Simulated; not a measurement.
**Mg2Si (Fm-3m): the dielectric response by several routes**

How strongly does Mg2Si (Fm-3m) screen? Routes: perturbation theory, a sum over states and the RPA step of G0W0.

Main program and level: unnamed code; linear response on PBE, plane waves, PAW.

## Step 1: Set-up

Symmetry: Fm-3m, No. 225, cubic system. The conventional cell has a = 6.350 Å, b = 6.350 Å, c = 6.350 Å, α = 90.00°, β = 90.00°, γ = 90.00°. Nearest to Mg lie 4 Si at 2.75 Å. Nearest to Si lie 8 Mg at 2.75 Å. Farther neighbours are not listed.

The cell and positions come from the Crystallography Open Database and are kept as given unless a step says otherwise.

## Step 2: Response to a homogeneous field

The response to a uniform field gives ε∞, a yardstick for the screening that GW builds on its mesh.

This step: dielectric response by perturbation theory, PBE, plane waves, PAW; PAW set soft_1.

The input, input.yaml:

```yaml
crystal:
  lattice:
    - [0.0, 3.175, 3.175]
    - [3.175, 0.0, 3.175]
    - [3.175, 3.175, 0.0]
  atoms:
    - { symbol: Mg, position: [0.25, 0.25, 0.25] }
    - { symbol: Mg, position: [0.75, 0.75, 0.75] }
    - { symbol: Si, position: [0.0, 0.0, 0.0] }
kpoints:
  mp_grid: { grid: [6, 6, 6] }
hamiltonian:
  xc: pbe
  pseudopotentials: { kind: paw, paw: { folder: soft_1 } }
scf:
  occupations: { method: fixed }
dielectric: {}
```

The run is started by

```sh
> dft run input.yaml --threads 3 --pin off --max-ram 92160MiB --backend cuda --events-out ev --progress --plain --runs-dir out --devices 1 --max-vram 13GiB
```

Numbers of over 12 decimals in the logs are rounded to 6 here.

What it wrote:

```text
GPUs: using 1 of 1 available (devices: 1).
Engine: dft, x86_64-unknown-linux-gnu
Pseudopotentials: kind: paw
Pseudopotential: Mg, paw, valence charge 10, recommended cutoff 420 eV (normal), soft_1/Mg.paw
Pseudopotential: Si, paw, valence charge 4, recommended cutoff 420 eV (normal), soft_1/Si.paw
Functional definition: PBE
  parameter kappa = 0.804
  parameter beta = 0.066725
  exchange = pbe_x(kappa = kappa, mu = beta*pi^2/3)
  correlation = pbe_c(beta = beta)
device memory: the entry about to start is reckoned to put 0.7 GiB on a device that reports 49.6 GiB free (of which the cap on the GPU budget leaves the run 13.0 GiB)
GPU FFT provider: cuFFT
GPU libraries: cuBLAS 13.8.2, cuFFT 12.4.0, cuSOLVER 12.3.4
Crystal: 3 atoms, lattice volume = 64.012 Å³
Basis set: ecut = 420 eV, 1243 PW (Γ), exchange–correlation on 64×64×64 points (8 copies of the dense FFT grid, shifted against one another)
Bands: 16, of which v1, the nominal top of the filled ones, is band 12 counted from 1 (11 counted from 0)
Symmetry: 48 space group operations
k-points: 30 of 216 (irreducible under 8 space group operations, time reversal used)
Non-local potential: Mg, projectors of the file, l = 0: 3, l = 1: 2, l = 2: 1
Non-local potential: Si, projectors of the file, l = 0: 2, l = 1: 2, l = 2: 1
PAW form: soft (Blöchl's): semilocal exchange-correlation on the pseudo side does not see the compensation charge
PAW one-centre angular grid: Mg, 110 points (default); XC on 64 Gauss nodes
PAW one-centre angular grid: Si, 110 points (default); XC on 64 Gauss nodes
Initial density: superposition of atomic densities (chi_scale 0.1, normalization cell, long waves kept (reshape's long-wave potential 0.00 eV rms))
Initial wavefunctions: pseudopotential atomic-orbital guess
GPU buffer pool allocated for 32768 grid points (all kernels)
GPU transforms: local potential and band sums: pruned to the plane-wave sphere, on 30×30×30
Functional: x = pbe(κ = 0.804, μ = 0.219515), c = pbe(β = 0.066725)
SCF iter   1: F=—  HF=-4484.158619 eV  |F-HF|=—  |Δ(HF+E_count)|=         —  Δρ=2.91e-2  dr2=1.16e0  ethr=3.10e-3  ⟨swp⟩=4.0  Hψ=2227  notcnv=0  defer=53
preconditioner: auto → none  [insulator: Δε(μ)=0.754 eV  Ē_g=7.280 eV  n_scr=14 (ndim 8)  ℏωp=13.1 eV  f_vac=0.000  ε∞_Penn≈4.3]
SCF iter   2: F=—  HF=-4483.865313 eV  |F-HF|=—  |Δ(HF+E_count)|=   2.93e-1  Δρ=1.07e-2  dr2=6.39e-2  ethr=3.10e-3  ⟨swp⟩=2.8  Hψ=937  notcnv=0  defer=47
SCF iter   3: F=—  HF=-4483.869293 eV  |F-HF|=—  |Δ(HF+E_count)|=   3.98e-3  Δρ=4.85e-3  dr2=1.39e-2  ethr=2.66e-4  ⟨swp⟩=2.0  Hψ=545  notcnv=0  defer=55
SCF iter   4: F=—  HF=-4483.871970 eV  |F-HF|=—  |Δ(HF+E_count)|=   2.68e-3  Δρ=2.03e-4  dr2=1.55e-5  ethr=5.80e-5  ⟨swp⟩=2.0  Hψ=641  notcnv=0  defer=55
SCF iter   5: F=—  HF=-4483.871945 eV  |F-HF|=—  |Δ(HF+E_count)|=   2.48e-5  Δρ=6.14e-5  dr2=1.06e-6  ethr=6.45e-8  ⟨swp⟩=2.0  Hψ=780  notcnv=0  defer=37
SCF iter   6: F=—  HF=-4483.871992 eV  |F-HF|=—  |Δ(HF+E_count)|=   4.74e-5  Δρ=3.53e-6  dr2=1.32e-8  ethr=4.43e-9  ⟨swp⟩=2.0  Hψ=600  notcnv=0  defer=4
SCF iter   7: F=-4483.871992 eV  HF=-4483.871992 eV  |F-HF|=5.82e-11  |Δ(HF+E_count)|=   5.01e-9  Δρ=4.33e-7  dr2=9.04e-11  ethr=1.00e-12  ⟨swp⟩=3.9  Hψ=2069  notcnv=0
SCF 1 converged in 7 iterations: F = -4483.871992 eV  dr2 = 9.04e-11
  greatest PAW one-centre occupation: 1.000 electrons in one spin orbital (limit 2), on the Mg atom at site 1 (counted from 0), in its partial waves of l = 0
the response reads at least the filled bands of the reference SCF and the lowest empty band at each k-point, and that SCF's band table does not vouch for those bands. The notice of the band table in this run's record says why
device memory: the entry about to start is reckoned to put 0.3 GiB on a device that reports 49.6 GiB free (of which the cap on the GPU budget leaves the run 13.0 GiB)
NSCF: frozen V_eff on 1 k-points
device memory: the entry about to start is reckoned to put 0.3 GiB on a device that reports 49.6 GiB free (of which the cap on the GPU budget leaves the run 13.0 GiB)
NSCF: frozen V_eff on 1 k-points
device memory: the entry about to start is reckoned to put 0.3 GiB on a device that reports 47.7 GiB free (of which the cap on the GPU budget leaves the run 13.0 GiB)
NSCF: frozen V_eff on 1 k-points
device memory: the entry about to start is reckoned to put 0.3 GiB on a device that reports 47.6 GiB free (of which the cap on the GPU budget leaves the run 13.0 GiB)
NSCF: frozen V_eff on 1 k-points
device memory: the entry about to start is reckoned to put 0.3 GiB on a device that reports 47.6 GiB free (of which the cap on the GPU budget leaves the run 13.0 GiB)
NSCF: frozen V_eff on 1 k-points
device memory: the entry about to start is reckoned to put 0.3 GiB on a device that reports 47.3 GiB free (of which the cap on the GPU budget leaves the run 13.0 GiB)
NSCF: frozen V_eff on 1 k-points
device memory: the entry about to start is reckoned to put 0.3 GiB on a device that reports 47.2 GiB free (of which the cap on the GPU budget leaves the run 13.0 GiB)
NSCF: frozen V_eff on 1 k-points
device memory: the entry about to start is reckoned to put 0.3 GiB on a device that reports 46.8 GiB free (of which the cap on the GPU budget leaves the run 13.0 GiB)
NSCF: frozen V_eff on 1 k-points
device memory: the entry about to start is reckoned to put 0.3 GiB on a device that reports 44.6 GiB free (of which the cap on the GPU budget leaves the run 13.0 GiB)
NSCF: frozen V_eff on 1 k-points
device memory: the entry about to start is reckoned to put 0.3 GiB on a device that reports 46.0 GiB free (of which the cap on the GPU budget leaves the run 13.0 GiB)
NSCF: frozen V_eff on 1 k-points
device memory: the entry about to start is reckoned to put 0.3 GiB on a device that reports 44.9 GiB free (of which the cap on the GPU budget leaves the run 13.0 GiB)
NSCF: frozen V_eff on 1 k-points
device memory: the entry about to start is reckoned to put 0.3 GiB on a device that reports 44.8 GiB free (of which the cap on the GPU budget leaves the run 13.0 GiB)
NSCF: frozen V_eff on 1 k-points
device memory: the entry about to start is reckoned to put 0.3 GiB on a device that reports 44.5 GiB free (of which the cap on the GPU budget leaves the run 13.0 GiB)
NSCF: frozen V_eff on 1 k-points
device memory: the entry about to start is reckoned to put 0.3 GiB on a device that reports 44.7 GiB free (of which the cap on the GPU budget leaves the run 13.0 GiB)
NSCF: frozen V_eff on 1 k-points
[...]
device memory: the entry about to start is reckoned to put 0.3 GiB on a device that reports 42.6 GiB free (of which the cap on the GPU budget leaves the run 13.0 GiB)
NSCF: frozen V_eff on 1 k-points
device memory: the entry about to start is reckoned to put 0.3 GiB on a device that reports 42.6 GiB free (of which the cap on the GPU budget leaves the run 13.0 GiB)
NSCF: frozen V_eff on 1 k-points
device memory: the entry about to start is reckoned to put 0.3 GiB on a device that reports 42.6 GiB free (of which the cap on the GPU budget leaves the run 13.0 GiB)
NSCF: frozen V_eff on 1 k-points
device memory: the entry about to start is reckoned to put 0.3 GiB on a device that reports 42.6 GiB free (of which the cap on the GPU budget leaves the run 13.0 GiB)
NSCF: frozen V_eff on 1 k-points
device memory: the entry about to start is reckoned to put 0.3 GiB on a device that reports 42.5 GiB free (of which the cap on the GPU budget leaves the run 13.0 GiB)
NSCF: frozen V_eff on 1 k-points
device memory: the entry about to start is reckoned to put 0.3 GiB on a device that reports 42.5 GiB free (of which the cap on the GPU budget leaves the run 13.0 GiB)
NSCF: frozen V_eff on 1 k-points
device memory: the entry about to start is reckoned to put 0.3 GiB on a device that reports 42.8 GiB free (of which the cap on the GPU budget leaves the run 13.0 GiB)
NSCF: frozen V_eff on 1 k-points
device memory: the entry about to start is reckoned to put 0.3 GiB on a device that reports 43.2 GiB free (of which the cap on the GPU budget leaves the run 13.0 GiB)
NSCF: frozen V_eff on 1 k-points
[...]
NSCF: frozen V_eff on 1 k-points
[...]
NSCF: frozen V_eff on 1 k-points
[...]
NSCF: frozen V_eff on 1 k-points
[...]
NSCF: frozen V_eff on 1 k-points
device memory: the entry about to start is reckoned to put 0.3 GiB on a device that reports 44.4 GiB free (of which the cap on the GPU budget leaves the run 13.0 GiB)
NSCF: frozen V_eff on 1 k-points
device memory: the entry about to start is reckoned to put 0.3 GiB on a device that reports 44.4 GiB free (of which the cap on the GPU budget leaves the run 13.0 GiB)
NSCF: frozen V_eff on 1 k-points
device memory: the entry about to start is reckoned to put 0.3 GiB on a device that reports 43.9 GiB free (of which the cap on the GPU budget leaves the run 13.0 GiB)
NSCF: frozen V_eff on 1 k-points
device memory: the entry about to start is reckoned to put 0.3 GiB on a device that reports 44.7 GiB free (of which the cap on the GPU budget leaves the run 13.0 GiB)
NSCF: frozen V_eff on 1 k-points
device memory: the entry about to start is reckoned to put 0.3 GiB on a device that reports 44.6 GiB free (of which the cap on the GPU budget leaves the run 13.0 GiB)
NSCF: frozen V_eff on 1 k-points
device memory: the entry about to start is reckoned to put 0.3 GiB on a device that reports 43.8 GiB free (of which the cap on the GPU budget leaves the run 13.0 GiB)
NSCF: frozen V_eff on 1 k-points
device memory: the entry about to start is reckoned to put 0.3 GiB on a device that reports 45.5 GiB free (of which the cap on the GPU budget leaves the run 13.0 GiB)
NSCF: frozen V_eff on 1 k-points
device memory: the entry about to start is reckoned to put 0.1 GiB on a device that reports 44.2 GiB free (of which the cap on the GPU budget leaves the run 13.0 GiB)
device memory: the entry about to start is reckoned to put 0.8 GiB on a device that reports 42.9 GiB free (of which the cap on the GPU budget leaves the run 13.0 GiB)
DFPT response loops at Γ: preconditioner auto → none (the input reference at scf.mixing.eps_inf says where Resta's filter doesn't serve); β = 0.50; Broyden in place of MSR1
── the response to a field inside a basis, on 8×8×8 k-points: an SCF that follows is theirs, and a resumed run solves both again ──
device memory: the entry about to start is reckoned to put 0.2 GiB on a device that reports 38.6 GiB free (of which the cap on the GPU budget leaves the run 13.0 GiB)
GPU FFT provider: cuFFT
GPU libraries: cuBLAS 13.8.2, cuFFT 12.4.0, cuSOLVER 12.3.4
Bands: 13, of which v1, the nominal top of the filled ones, is band 12 counted from 1 (11 counted from 0)
k-points: 60 of 512 (irreducible under 12 space group operations)
Initial density: handed on by an earlier stage of this run
Initial wavefunctions: pseudopotential atomic-orbital guess (no wavefunctions were taken with the density)
GPU buffer pool allocated for 32768 grid points (all kernels)
GPU transforms: band sums: pruned to the plane-wave sphere, on 30×30×30
Eigensolver: Dense (60 Hₖ)
SCF iter   1: F=—  HF=-4483.891992 eV  |F-HF|=—  |Δ(HF+E_count)|=         —  Δρ=4.43e-4  dr2=3.18e-4  ethr=1.00e-1
preconditioner: auto → none  [insulator: Δε(μ)=0.355 eV  Ē_g=5.365 eV  n_scr=14 (ndim 8)  ℏωp=13.1 eV  f_vac=0.005  ε∞_Penn≈7.0]
SCF iter   2: F=—  HF=-4483.891902 eV  |F-HF|=—  |Δ(HF+E_count)|=   9.05e-5  Δρ=1.20e-4  dr2=8.62e-6  ethr=1.33e-6
SCF iter   3: F=—  HF=-4483.891902 eV  |F-HF|=—  |Δ(HF+E_count)|=   7.99e-7  Δρ=5.65e-5  dr2=2.10e-6  ethr=3.59e-8
SCF iter   4: F=-4483.891903 eV  HF=-4483.891903 eV  |F-HF|=2.34e-9  |Δ(HF+E_count)|=   5.72e-7  Δρ=2.14e-6  dr2=2.22e-9  ethr=8.74e-9
SCF 1 converged in 4 iterations: F = -4483.891903 eV  dr2 = 2.22e-9
device memory: the entry about to start is reckoned to put 0.1 GiB on a device that reports 36.2 GiB free (of which the cap on the GPU budget leaves the run 13.0 GiB)
device memory: the entry about to start is reckoned to put 1.3 GiB on a device that reports 36.2 GiB free (of which the cap on the GPU budget leaves the run 12.9 GiB)
DFPT response loops at Γ: mixed as the last ones told, above
SCF converged after 7 iterations
Free energy (F): -4483.871992 eV
Harris-Foulkes:  -4483.871992 eV  (|F-HF|=5.82e-11)
Internal energy: -4483.871992 eV  (E = F + TS)
E sigma→0 (E₀):  -4483.871992 eV
Fermi energy:    5.861995 eV
--- Per-component energies (eV) ---
  E_band       = -704.632435
  E_kinetic    = 179.619078
  E_local      = -3583.797588  (includes V_loc(G=0)·N_el)
  E_nonlocal   = 413.085791
  E_hartree    = 1245.590247
  E_xc         = -108.989313
  E_vxc        = -115.547784  (∫ρ·V_xc dr)
  E_paw        = -1113.917563  (= ΣΔE_a)
  E_vpaw       = -89.172379  (= ΣTr[D̂ρ^β])
  E_aug_tail   = -0.000257  (compensation charges beyond the density's cutoff)
  E_ewald      = -1515.462388
  E_smearing   = -0.000000  (= −TS)
  E_closure    = 0.000000  (closes the sum)
  Σ components = -4483.871992   (vs F -4483.871992, Δ=0.00e0)
--- Band table (eV; the first three rows and the last of 30) ---
  k-point 0: bands = [... 8 lower, -3.2502, 5.8620, 5.8620, 5.8620, 7.7400, 8.4323, 8.4323, 8.4323]
  k-point 1: bands = [... 8 lower, -3.0020, 4.1609, 5.6158, 5.6158, 7.7902, 8.8351, 8.8351, 9.6812]
  k-point 2: bands = [... 8 lower, -2.3408, 2.1166, 5.2850, 5.2850, 7.3073, 8.6802, 8.6802, 11.0709]
  k-point 29: bands = [... 8 lower, -1.2235, 1.8084, 2.8741, 3.3472, 7.6014, 7.9929, 10.9008, 11.0266]
--- Dielectric response (ions clamped): 3 representative field directions + reference, inside a basis on a mesh of 512 k-points (Σ response iterations 15) ---
  ε∞ (high-frequency dielectric tensor):
       15.330912     0.000000    -0.000000
        0.000000    15.330912    -0.000000
       -0.000000    -0.000000    15.330912
  Born effective charges Z* (e; rows j = field, columns β = displacement):
    site 0:
         1.85087   -0.00000    0.00000
         0.00000    1.85087    0.00000
         0.00000   -0.00000    1.85087
    site 1:
         1.85087   -0.00000   -0.00000
        -0.00000    1.85087   -0.00000
         0.00000    0.00000    1.85087
    site 2:
        -3.70174    0.00000   -0.00000
         0.00000   -3.70174    0.00000
        -0.00000   -0.00000   -3.70174
  Z* charge neutrality: 2.098e-3 e pre-enforcement
  solved inside a basis spanned on kpoints, on 8×8×8 k-points, its susceptibility summed on 10×10×10: ε∞ is read to err by 5.5e-2, Z* by 2.1e-2 e (field_mesh: kpoints solves on kpoints); Z* is corrected for what the basis lacks
```

Elapsed: 22 s, on 1 × NVIDIA H100 80GB HBM3 (shared by 6 runs) with 3 threads of AMD EPYC 7R13 (Zen 3), shared host; peak memory 1.2 GiB; 24 s of CPU time.

The column dr2 measures how far the density is from self-consistency, as an energy; F and HF (Harris–Foulkes) agree once it is small.

This step gave:

```
stated error of ε∞ : 0.055
```

One over ε∞ averages 0.07, well under the quarter of exact exchange in PBE0, which by this rule of thumb may open the gap too far.

High-frequency dielectric tensor:

```
15.33  0.00  0.00
 0.00 15.33  0.00
 0.00  0.00 15.33
```

Born effective charge (e), principal values of the symmetric part by kind of site:

| atom | atoms with these values | low | middle | high | mean |
| --- | --- | --- | --- | --- | --- |
| Mg1 | 2 | 1.85 | 1.85 | 1.85 | 1.85 |
| Si3 | 1 | -3.70 | -3.70 | -3.70 | -3.70 |

In full for Mg1:

```
1.85 0.00 0.00
0.00 1.85 0.00
0.00 0.00 1.85
```

## Step 3: Independent-particle spectrum

The independent-particle spectrum shows where the oscillator strength lies, before excitons and local fields.

This step: independent-particle optics on PBE, plane waves, PAW; PAW set soft_1.

input.yaml, as its differences from that of step 2:

```diff
@@ -16,2 +16,4 @@
   occupations: { method: fixed }
-dielectric: {}
+  n_extra_bands: 43
+output:
+  optics: { e_range: [0, 25], de: 0.1, sigma: 0.2 }
```

What it wrote:

```text
[...]
GPUs: using 1 of 1 available (devices: 1).
[...]
GPU FFT provider: cuFFT
GPU libraries: cuBLAS 13.8.2, cuFFT 12.4.0, cuSOLVER 12.3.4
Crystal: 3 atoms, lattice volume = 64.012 Å³
Basis set: ecut = 420 eV, 1243 PW (Γ)
Bands: 55, of which v1, the nominal top of the filled ones, is band 12 counted from 1 (11 counted from 0)
Symmetry: 48 space group operations
[...]
k-points: 16 of 216
[...]
GPU buffer pool allocated for 32768 grid points (all kernels)
[...]
SCF iter   1: F=—  HF=-4484.158178 eV  |F-HF|=—  |Δ(HF+E_count)|=         —  Δρ=2.91e-2  dr2=1.16e0  ethr=3.10e-3  ⟨swp⟩=4.8  Hψ=3102  notcnv=0  defer=629
[...]
SCF iter   8: F=-4483.872001 eV  HF=-4483.872001 eV  |F-HF|=3.64e-12  |Δ(HF+E_count)|=  8.37e-11  Δρ=7.40e-8  dr2=4.21e-12  ethr=1.00e-12  ⟨swp⟩=12.5  Hψ=6597  notcnv=0
SCF 1 converged in 8 iterations: F = -4483.872001 eV  dr2 = 4.21e-12
[...]
Optics k sum: 0 of 16 k-points
Optics k sum: 1 of 16 k-points
[...]
Optics k sum: 16 of 16 k-points
[...]
SCF converged after 8 iterations
Free energy (F): -4483.872001 eV
[...]
Internal energy: -4483.872001 eV  (E = F + TS)
E sigma→0 (E₀):  -4483.872001 eV
Fermi energy:    5.861997 eV
[...]
--- Band table (eV; the first three rows and the last of 16) ---
  k-point 0: bands = [... 8 lower, -3.2501, 5.8620, 5.8620, 5.8620, 7.7400, 8.4323, 8.4323, 8.4323, ... 39 higher]
  k-point 1: bands = [... 8 lower, -3.0020, 4.1609, 5.6158, 5.6158, 7.7902, 8.8352, 8.8352, 9.6812, ... 39 higher]
  k-point 2: bands = [... 8 lower, -2.3408, 2.1166, 5.2850, 5.2850, 7.3073, 8.6802, 8.6802, 11.0709, ... 39 higher]
  k-point 15: bands = [... 8 lower, -1.2235, 1.8084, 2.8741, 3.3473, 7.6014, 7.9929, 10.9008, 11.0266, ... 39 higher]
```

It took 9.3 s on 1 × NVIDIA H100 80GB HBM3 (shared by 6 runs) with 3 threads; peak memory 1.2 GiB; 12 s of CPU time.

This step gave:

* ε∞ without local fields (xx, yy, zz): 16.75, 16.75, 16.75
* electrons in the f-sum (xx, yy, zz): 11.32, 11.32, 11.32
* bands in the explicit sum (the static value is completed to all bands): 55

The sum gives ε∞ = 16.75 without local fields.

(Part 1 of 2 ends here.)

[Paths, hosts, dates, memory and timing lines, banners, echoed tables and standing remarks are left out of the program output.]

[Logs are printed without paths, hosts, clocks, repeated set-up lines and the standing remarks that a program may print on its own settings, such as how far it seeks lower states.]

[Runs of the session that timed out or met a known fault of the program may be left out.]

[Cells called generated may have been cut or substituted from an entry of the Crystallography Open Database or the Materials Project.]

[Hosts, paths, dates, database ids (printed as entryN), source tags and the programs' standing remarks are cut or masked in the printed files.]
